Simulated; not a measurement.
# MnSe: topological class of the filled bands

Do the filled bands of MnSe carry a topological index?

Calculated with an electronic-structure code; PBE with U = 4 eV on Mn, plane waves, spinors with spin–orbit coupling.

The database entry behind the starting cell differs from later determinations by our own check (about 0.4 % short), so it need not match the best structure at ambient conditions.

### Step 1. Starting point

Symmetry: Fm-3m, No. 225, cubic system. Conventional cell: a = 5.440 Å, b = 5.440 Å, c = 5.440 Å, α = 90.00°, β = 90.00°, γ = 90.00°. Mn has 6 Se at 2.72 Å nearest. Nearest to Se lie 6 Mn at 2.72 Å. Farther neighbours and most contacts between anions are not listed.

The cell is taken from the Crystallography Open Database. 

### Step 2. Self-consistent run, the program

Spin–orbit coupling can change the order of the bands, so the run uses two-component states.

Starting order: parallel moments, majority spin along (0.00, 0.00, 1.00).

input.yaml

```yaml
crystal:
  lattice:
    - [0.0, 2.72, 2.72]
    - [2.72, 0.0, 2.72]
    - [2.72, 2.72, 0.0]
  atoms:
    - { symbol: Mn, position: [0.0, 0.0, 0.0], spin: 4.5, spin_axis: [0.0, 0.0, 1.0] }
    - { symbol: Se, position: [0.5, 0.5, 0.5] }
kpoints:
  mp_grid: { grid: [7, 7, 7] }
  band_path:
    path:
      - [0.0, 0.0, 0.0]
      - [0.5, 0.0, 0.5]
      - [0.625, 0.25, 0.625]
      - [0.375, 0.375, 0.75]
      - [0.0, 0.0, 0.0]
      - [0.5, 0.5, 0.5]
    npoints: 15
scf:
  occupations: { method: fermi_dirac, width: 0.05 }
  n_extra_bands: 9
  max_iter: 120
hamiltonian:
  xc: pbe
  pseudopotentials: { kind: nc_fr }
  hubbard: { sites: [{ species: Mn, l: d, u_eff: 4.0 }] }
magnetization:
  noncollinear: true
  spin_orbit: true
basis:
  ecutwfc: 1040.0
output:
  write_bands: true
  eigenvalues: true
checkpoint:
  write: ck
```

Started as:

```console
$ dft run input.yaml --threads 2 --pin off --max-ram 5120MiB --backend cpu --events-out ev --progress --plain --runs-dir out
```

Numbers of over 12 decimals in the logs are rounded to 6 here.

Output:

```text
Warning: basis.ecutwfc = 1040 eV is below the records' recommended 1306.14654 eV, and the density's cutoff is lower with it unless basis.ecutrho_ratio is high enough to keep the records' density cutoff: compare with a run at a higher cutoff
scf.n_extra_bands = 9 over 31 filled bands (N_el = 31.0): the run solves 40 bands
Engine: dft, x86_64-unknown-linux-gnu
Pseudopotentials: kind: nc_fr
[...]
k-point 1: bands = [... 27 lower, 9.9660, 10.0870, 10.4391, 10.5726, 13.5260, 13.5570, 13.5838, 13.8519, ... 5 higher]
  k-point 2: bands = [... 27 lower, 9.3913, 9.5120, 10.8746, 11.0153, 13.7010, 13.9230, 13.9385, 14.5985, ... 5 higher]
  k-point 39: bands = [... 27 lower, 7.9217, 7.9691, 8.7487, 8.8741, 12.4823, 12.7380, 13.6721, 13.8652, ... 5 higher]
Occupation matrices written to <dir>
[key lines of the parts left out:]
SCF converged after 11 iterations
Magnetization: |M| = 4.9989 μB,  M = (-0.0000, -0.0000, +4.9989) μB
Free energy (F): -6261.847103 eV
Fermi energy:    11.686435 eV
```

It took 24 s on 2 threads of AMD EPYC 9R45, shared host; peak memory 1.2 GiB; 46 s of CPU time.

This step gave:

```yaml
fermi_energy: 11.69 eV
gap_the_smaller_of_mesh_and_path: 0.193 eV
magnetization: 4.999 μB
```

The run ends ferromagnetic, in the typed pattern.

The cutoff lies under the one recommended for these potentials, to save time; total energies need not be converged at it.

### Step 3. Topological invariants

The run restarts from the converged density, follows the filled states over planes of the zone, and reads parities where the symmetry of the state allows it.

input.yaml, the sections that differ from step 2:

```yaml
kpoints:
  mp_grid: { grid: [7, 7, 7] }
checkpoint:
  read: ck
output:
  topological_invariants: true
# crystal, scf, hamiltonian, magnetization, basis: as in step 2
```

Output:

```text
[...]
Crystal: 2 atoms, lattice volume = 40.247 Å³
Basis set: ecut = 1040 eV, 3119 PW (Γ)
Bands: 40, of which v1, the nominal top of the filled ones, is band 31 counted from 1 (30 counted from 0)
Symmetry: 8 space group operations + 8 with time reversal
[...]
k-points: 40 of 343 (time reversal used)
[...]
the run has no time-reversal symmetry; each plane has a Chern number C
  bands 31 and 32 are separated throughout the zone, as estimated from the states at the SCF's k-points
  smallest direct gap kept (no minimum is searched for): 2.0385 eV, known to 4.0e-4 eV, at k = (0.0000, 0.0000, 0.0000) in reciprocal vectors
  plane       C
  k1 = 0      0
  k1 = 1/2    0
  k2 = 0      0
  k2 = 1/2    0
  k3 = 0      0
  k3 = 1/2    0
[key lines of the parts left out:]
Converged-ψ floor refinement (derivative, response, wavefunction or occupation consumer): ⟨swp⟩=6.0  Hψ=5116  notcnv=0
SCF converged after 3 iterations
Magnetization: |M| = 4.9989 μB,  M = (+0.0000, -0.0000, +4.9989) μB
Free energy (F): -6261.847103 eV
Fermi energy:    11.686409 eV
```

Run time: 2.2 min. Hardware: 2 threads; peak memory 1 GiB; 3.6 min of CPU time.

Planes of the zone:

```csv
normal,place,result
b1,centre,Chern number 0
b1,face,Chern number 0
b2,centre,Chern number 0
b2,face,Chern number 0
b3,centre,Chern number 0
b3,face,Chern number 0
```

All planes carry Chern number 0, so the filled bands give no quantised Hall current.

### Step 4. What came out

| Quantity | Value |
| --- | --- |
| direct gap between filled and empty bands | open |
| Chern numbers of the planes | 0, 0, 0, 0, 0, 0 |

What this shows: All planes carry Chern number 0, so the filled bands give no quantised Hall current. The typed magnetic state was kept; it was not shown to be the lowest, and a real sample may order otherwise.

[Logs and program files are shortened in this print: banners, set-up blocks, solver, clock and traceback lines can be left out without a mark of their own.]

[Logs are printed without paths, hosts, clocks, repeated set-up lines and the standing remarks that a program may print on its own settings, such as how far it seeks lower states.]

[Hosts, paths, dates, database ids (printed as entryN), source tags and the programs' standing remarks are cut or masked in the printed files.]

[Where a cell is said to come from a database of computed structures, the database is the Materials Project.]

[Lattice constants of own cells that a recipe calls measured were typed without a cited source.]
